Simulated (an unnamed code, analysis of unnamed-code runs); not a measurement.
**H_Cl (0) in a 64-atom cell of LiCl (Fm-3m)**

How does the lattice of LiCl (Fm-3m) respond to H_Cl at charge 0, and which states lie at the filling edge? The model is a cell of 64 host atoms with 1 Cl taken out and 1 H put in.

Program: the unnamed code. Level of theory: plane-wave PAW DFT, PBE; relaxation and single points of a defect supercell. Results are calculated unless marked as measured.

Report form: the programs' logs are mostly left out.

## Step 1: The starting structure

The cell holds 64 atoms: 32 Li, 31 Cl and 1 H. Cell: a = 10.296 Å, b = 10.296 Å, c = 10.296 Å, α = 90.0°, β = 90.0°, γ = 90.0°. It derives from LiCl (space group Fm-3m). Nearest the centre at fractional (0.250, 0.500, 0.500): H31 at 0.00 Å, Li27 at 2.57 Å, Li57 at 2.57 Å, Li25 at 2.57 Å, Li12 at 2.57 Å, Li19 at 2.57 Å, Li28 at 2.57 Å, Cl61 at 3.64 Å.

Known beforehand: the electronic dielectric constant, 2.95, and the static one, 15.37, from a response run on this crystal (DFPT, PBE) at that run's own cell.

The cell's shortest repeat is 10.3 Å.

## Step 2: Relaxing the atoms, PBE

Each atom starts 0.05 Å or so off its site in a random direction: a symmetric start keeps its symmetry, and would miss off-centre moves and Jahn–Teller distortions. Forces are taken at the zone centre alone.

File q0.relax_smeared/input.yaml:

```yaml
crystal:
  lattice:
    - [10.29599411, 0.0, 0.0]
    - [0.0, 10.29599411, 0.0]
    - [0.0, 0.0, 10.29599411]
  atoms:
    - { symbol: Li, position: [0.0, 0.0, 0.0] }
    - { symbol: Li, position: [0.0, 0.25, 0.25] }
    - { symbol: Li, position: [0.25, 0.0, 0.25] }
    - { symbol: Li, position: [0.25, 0.25, 0.0] }
    - { symbol: Cl, position: [0.0, 0.0, 0.25] }
    - { symbol: Cl, position: [0.0, 0.25, 0.0] }
    - { symbol: Cl, position: [0.25, 0.0, 0.0] }
    - { symbol: Cl, position: [0.25, 0.25, 0.25] }
    - { symbol: Li, position: [0.0, 0.0, 0.5] }
    - { symbol: Li, position: [0.0, 0.25, 0.75] }
    - { symbol: Li, position: [0.25, 0.0, 0.75] }
    - { symbol: Li, position: [0.25, 0.25, 0.5] }
    - { symbol: Cl, position: [0.0, 0.0, 0.75] }
    - { symbol: Cl, position: [0.0, 0.25, 0.5] }
    - { symbol: Cl, position: [0.25, 0.0, 0.5] }
    - { symbol: Cl, position: [0.25, 0.25, 0.75] }
    - { symbol: Li, position: [0.0, 0.5, 0.0] }
    - { symbol: Li, position: [0.0, 0.75, 0.25] }
    - { symbol: Li, position: [0.25, 0.5, 0.25] }
    - { symbol: Li, position: [0.25, 0.75, 0.0] }
    - { symbol: Cl, position: [0.0, 0.5, 0.25] }
    - { symbol: Cl, position: [0.0, 0.75, 0.0] }
    - { symbol: Cl, position: [0.25, 0.5, 0.0] }
    - { symbol: Cl, position: [0.25, 0.75, 0.25] }
    - { symbol: Li, position: [0.0, 0.5, 0.5] }
    - { symbol: Li, position: [0.0, 0.75, 0.75] }
    - { symbol: Li, position: [0.25, 0.5, 0.75] }
    - { symbol: Li, position: [0.25, 0.75, 0.5] }
    - { symbol: Cl, position: [0.0, 0.5, 0.75] }
    - { symbol: Cl, position: [0.0, 0.75, 0.5] }
    - { symbol: H, position: [0.25, 0.5, 0.5] }
    - { symbol: Cl, position: [0.25, 0.75, 0.75] }
    - { symbol: Li, position: [0.5, 0.0, 0.0] }
    - { symbol: Li, position: [0.5, 0.25, 0.25] }
    - { symbol: Li, position: [0.75, 0.0, 0.25] }
    - { symbol: Li, position: [0.75, 0.25, 0.0] }
    - { symbol: Cl, position: [0.5, 0.0, 0.25] }
    - { symbol: Cl, position: [0.5, 0.25, 0.0] }
    - { symbol: Cl, position: [0.75, 0.0, 0.0] }
    - { symbol: Cl, position: [0.75, 0.25, 0.25] }
    - { symbol: Li, position: [0.5, 0.0, 0.5] }
    - { symbol: Li, position: [0.5, 0.25, 0.75] }
    - { symbol: Li, position: [0.75, 0.0, 0.75] }
    - { symbol: Li, position: [0.75, 0.25, 0.5] }
    - { symbol: Cl, position: [0.5, 0.0, 0.75] }
    - { symbol: Cl, position: [0.5, 0.25, 0.5] }
    - { symbol: Cl, position: [0.75, 0.0, 0.5] }
    - { symbol: Cl, position: [0.75, 0.25, 0.75] }
    - { symbol: Li, position: [0.5, 0.5, 0.0] }
    - { symbol: Li, position: [0.5, 0.75, 0.25] }
    - { symbol: Li, position: [0.75, 0.5, 0.25] }
    - { symbol: Li, position: [0.75, 0.75, 0.0] }
    - { symbol: Cl, position: [0.5, 0.5, 0.25] }
    - { symbol: Cl, position: [0.5, 0.75, 0.0] }
    - { symbol: Cl, position: [0.75, 0.5, 0.0] }
    - { symbol: Cl, position: [0.75, 0.75, 0.25] }
    - { symbol: Li, position: [0.5, 0.5, 0.5] }
    - { symbol: Li, position: [0.5, 0.75, 0.75] }
    - { symbol: Li, position: [0.75, 0.5, 0.75] }
    - { symbol: Li, position: [0.75, 0.75, 0.5] }
    - { symbol: Cl, position: [0.5, 0.5, 0.75] }
    - { symbol: Cl, position: [0.5, 0.75, 0.5] }
    - { symbol: Cl, position: [0.75, 0.5, 0.5] }
    - { symbol: Cl, position: [0.75, 0.75, 0.75] }
  host:
    repeats: [2, 2, 2]
    atoms:
      - { symbol: Li, position: [0.0, 0.0, 0.0] }
      - { symbol: Li, position: [0.0, 0.5, 0.5] }
      # ... 6 more atoms of the perfect host
basis:
  ecutwfc: 420
  xc_grid: 2
hamiltonian:
  xc: pbe
kpoints:
  mp_grid: { grid: [1, 1, 1] }
scf:
  occupations: { method: fermi_dirac, width: 0.01 }
  max_iter: 60
output:
  forces: true
  charged_corrections:
    epsilon: 2.95
    static_epsilon: 15.37
    defect_position: [0.25, 0.5, 0.5]
relax:
  f_tol: 0.01
  max_steps: 80
  random_displacement: { amplitude: 0.05, seed: 5800 }
checkpoint:
  write: "../q0.relax_smeared.run"
  compress: false
  write_wavefunctions: true
  write_every: 100000
```

The run is started by

```bash
$ dft run input.yaml --threads 4 --pin off --max-ram 7536MiB --backend cpu --events-out ev --progress --plain --runs-dir out
```

Wall time 46 s (4 threads of Arm Neoverse V2, shared host); peak memory 1 GiB.

The steps of the relaxation:

| step | energy less that of the first step (eV) | largest force component (eV/Å) |
| --- | --- | --- |
| 1 | 0.0000 | 0.2433 |
| 2 | -0.1534 | 0.1615 |
| 3 | -0.2642 | 0.0715 |
| 4 | -0.2886 | 0.0364 |
| 5 | -0.2980 | 0.0313 |
| 6 | -0.3001 | 0.0264 |
| 7 | -0.3016 | 0.0329 |
| 8 | -0.3056 | 0.0409 |
| 9 | -0.3131 | 0.0475 |
| 10 | -0.3473 | 0.0559 |
| 11 | -0.3522 | 0.0519 |
| 12 | -0.3616 | 0.0365 |
| 13 | -0.3630 | 0.0031 |
| 14 | -0.3630 | 0.0031 |

The atoms that moved most (Å, from the sites as typed, ahead of the random displacement, the mean shift of all atoms taken out):

| atom | dx | dy | dz | length |
| --- | --- | --- | --- | --- |
| Li28 | 0.027 | -0.376 | -0.026 | 0.377 |
| Li19 | 0.026 | 0.026 | 0.375 | 0.377 |
| H31 | 0.218 | 0.217 | -0.217 | 0.377 |
| Li57 | -0.375 | 0.027 | -0.027 | 0.377 |
| Li25 | -0.137 | 0.003 | -0.003 | 0.137 |
| Li27 | 0.003 | 0.003 | 0.135 | 0.135 |
| Li12 | 0.003 | -0.135 | -0.003 | 0.135 |
| Cl14 | 0.045 | 0.045 | -0.004 | 0.064 |

The largest force component ends at 0.0031 eV/Å, within the tolerance of 0.01 eV/Å. The energy fell by 0.36 eV, counted from the randomly displaced start.

Neighbours of H31 at the end:

| atom | distance (Å) |
| --- | --- |
| Li57 | 1.999 |
| Li28 | 2.000 |
| Li19 | 2.000 |
| Li12 | 2.942 |
| Li27 | 2.942 |
| Li25 | 2.944 |
| Cl62 | 3.331 |
| Cl53 | 3.331 |
| Cl24 | 3.332 |

## Step 3: Levels and charges at this geometry

This run also reports how far each state near the gap is spread.

File q0.point/input.yaml:

```yaml
crystal:
  checkpoint: "../q0.relax_smeared.run"
  host: checkpoint
basis:
  ecutwfc: 420
  xc_grid: 2
hamiltonian:
  xc: pbe
kpoints:
  mp_grid: { grid: [1, 1, 1] }
scf:
  occupations: { method: fermi_dirac, width: 0.01 }
  max_iter: 60
output:
  forces: true
  eigenvalues: true
  charged_corrections:
    epsilon: 2.95
    static_epsilon: 15.37
    defect_position: [0.25, 0.5, 0.5]
  eigenstates: { localisation: true }
  populations: true
  band_densities: [{ bands: [v1, v1] }, { bands: [c1, c1] }]
  write_density: true
  write_potential: true
  volumetric_format: npy
  elf: true
checkpoint:
  read: "../q0.relax_smeared.run"
  write: "../q0.point.run"
  compress: false
  write_wavefunctions: false
  write_every: 100000
```

The job ended after 4 s (4 threads; peak memory 1 GiB; 14 s of CPU time).

From eigenstates.tsv, first k-point; energies on the run's zero. The participation number counts the atoms that a state is spread over, of 64; bands count from 0.

| spin | band | energy (eV) | occupation | participation | largest share on | share |
| --- | --- | --- | --- | --- | --- | --- |
| both | 151 | 1.205 | 2.00 | 21.6 | Cl32 | 0.09 |
| both | 152 | 1.217 | 2.00 | 17.7 | Cl24 | 0.10 |
| both | 153 | 1.436 | 2.00 | 30.8 | Cl63 | 0.06 |
| both | 154 | 1.436 | 2.00 | 30.6 | Cl63 | 0.07 |
| both | 155 | 1.436 | 2.00 | 30.6 | Cl15 | 0.07 |
| both | 156 | 2.249 | 2.00 | 2.2 | H31 | 0.67 |
| both | 157 | 7.742 | 0.00 | 62.6 | Li12 | 0.02 |
| both | 158 | 8.176 | 0.00 | 60.4 | H31 | 0.03 |
| both | 159 | 8.214 | 0.00 | 59.2 | Li42 | 0.02 |
| both | 160 | 8.214 | 0.00 | 59.2 | Li2 | 0.02 |
| both | 161 | 8.296 | 0.00 | 55.5 | H31 | 0.03 |

Under PBE at the zone centre alone, the highest filled state is spread over 2 of 64 atoms, and the lowest empty one, 5.49 eV above it, is spread over 63 of 64 atoms.

Löwdin populations of the atoms near the centre, and their excess over far atoms of the same element, which can also hold differences between inequivalent host sites (the log counts sites from 0):

| atom | distance from the centre (Å) | electrons | excess |
| --- | --- | --- | --- |
| H31 | 0.37 | 1.587 | - |
| Li57 | 2.19 | 2.339 | 0.013 |
| Li28 | 2.20 | 2.339 | 0.013 |
| Li19 | 2.20 | 2.339 | 0.013 |
| Li27 | 2.71 | 2.318 | -0.008 |
| Li12 | 2.71 | 2.318 | -0.008 |
| Li25 | 2.72 | 2.318 | -0.008 |
| Cl16 | 3.58 | 7.617 | 0.000 |

Smooth density of the highest filled band in the ac plane at fractional y = 0.500, through the centre, with atoms of Li and Cl and H within 0.45 Å of it.

Ten steps, logarithmic in the rise over the least value, from '0' (0.00 × 1e-1 Å⁻³) to '9' (8.19 × 1e-1 Å⁻³), each cell a mean:
```
00000000000000000000000000000
00000000000000000000000000000
00000000000000000000000000000
00000000000000000000000000000
00000000000000011000000000000
00000000000000011000000000000
00000000000011100000000000000
00000001000001100000000000000
00000112211000000000000000000
00001233432100000000000000000
00012356654310000000000000000
00113578976421200000000000000
00123579986420100000000000000
00013467875320000000000000000
00002345553200000000000000000
00000233331000100000000000000
11000001100012210000000000000
01100012100022111100000000000
00000000000010132100000000012
00000000000000122100000000011
00000000000000011000000000000
00000000000000000000000000000
00000000000000000000000000000
00000000000000000000000000000
```
Columns run along a (10.3 Å), rows up along c (10.3 Å). Atoms in or near the plane, at fractional coordinates: Li at (0.00, 0.00), Li at (0.25, 0.29), Cl at (0.00, 0.25), Cl at (0.25, 0.00), Li at (0.99, 0.50), Li at (0.25, 0.76), Cl at (0.00, 0.75), H at (0.27, 0.48), Li at (0.50, 0.00), Li at (0.75, 0.25), Cl at (0.50, 0.25), Cl at (0.75, 0.00), Li at (0.46, 0.50), Li at (0.75, 0.75) and more.

Smooth density of the lowest empty band in the ac plane at fractional y = 0.500, through the centre, with atoms of Li and Cl and H within 0.45 Å of it.

Ten steps, logarithmic in the rise over the least value, from '_' (0.00 × 1e-2 Å⁻³) to '@' (1.82 × 1e-2 Å⁻³), each cell a mean:
```
**==++==..**%%####++::==++==++====++--::**##%%##--::====++
++++++++--::++**++::==++**++++++++++==::--****==..==++++++
==++++++++==::::--==++++++++====++++++==--::::::==++++++++
::::--++++++======++++++--::--::::--++++++====++++++==--::
##**----++++==++==++++--::**####++..==++======++++++::==**
**##**..====**%%**====::++##**%%##----====####==++==::**##
####++::++++==++==++==::==##**##**::==++==****==++==::**##
**++::==++****++++++==--..==++++::--++++++====++**++----**
::--==++******++++====--::::::--==++++++++====++++++++--::
++++******++==----::::::--==++******++==::----::--++++++++
==++****++==::::--::..__..--++**##**==..**####**..==++====
**==**++==..--##%%##++==++++++**##**==--%%######----====##
++==++++--__++@@@@%%**++++++==******==--##%%####::--====**
==++++==--__==##%%##**==::__--++****==::==****--::==++++==
========--__--++**++==--____::==++++++==--::::--++++++++==
--::..----..::++++--::..____..::--==++++++==++++**++==::::
##**--::==----**++..____..======--::==========++**++::==##
++##++::++++++++==----..::++==**##--::----####==++==::####
%%##==--++**##******++--..++##@@%%==..----++++==++==::##%%
**==::==************++==::--**##**::::--======++++==::--**
::--==++++++++++++++++++==::........--------====++++==--::
==++++++==--::--::::==++++==--::------::..::::::--==++++==
====++++::==######==::==++====----==--..++****++..--++++==
%%++====..**%%**%%**..======##**--==::::******##==::====**
```
Columns run along a (10.3 Å), rows up along c (10.3 Å). Atoms in or near the plane, at fractional coordinates: Li at (0.00, 0.00), Li at (0.25, 0.29), Cl at (0.00, 0.25), Cl at (0.25, 0.00), Li at (0.99, 0.50), Li at (0.25, 0.76), Cl at (0.00, 0.75), H at (0.27, 0.48), Li at (0.50, 0.00), Li at (0.75, 0.25), Cl at (0.50, 0.25), Cl at (0.75, 0.00), Li at (0.46, 0.50), Li at (0.75, 0.75) and more.

[end of part 1 of 2]

[Logs are printed without paths, hosts, clocks, repeated set-up lines and the standing remarks that a program may print on its own settings, such as how far it seeks lower states.]

[Hosts, paths, dates, database ids (printed as entryN), source tags and the programs' standing remarks are cut or masked in the printed files.]

[A defect's name tells the site on which it was built; relaxed atoms can leave that site.]

[For some hosts the program warned that the k-mesh of the response run may be too coarse for force constants and the static dielectric constant; such warnings are not shown here.]
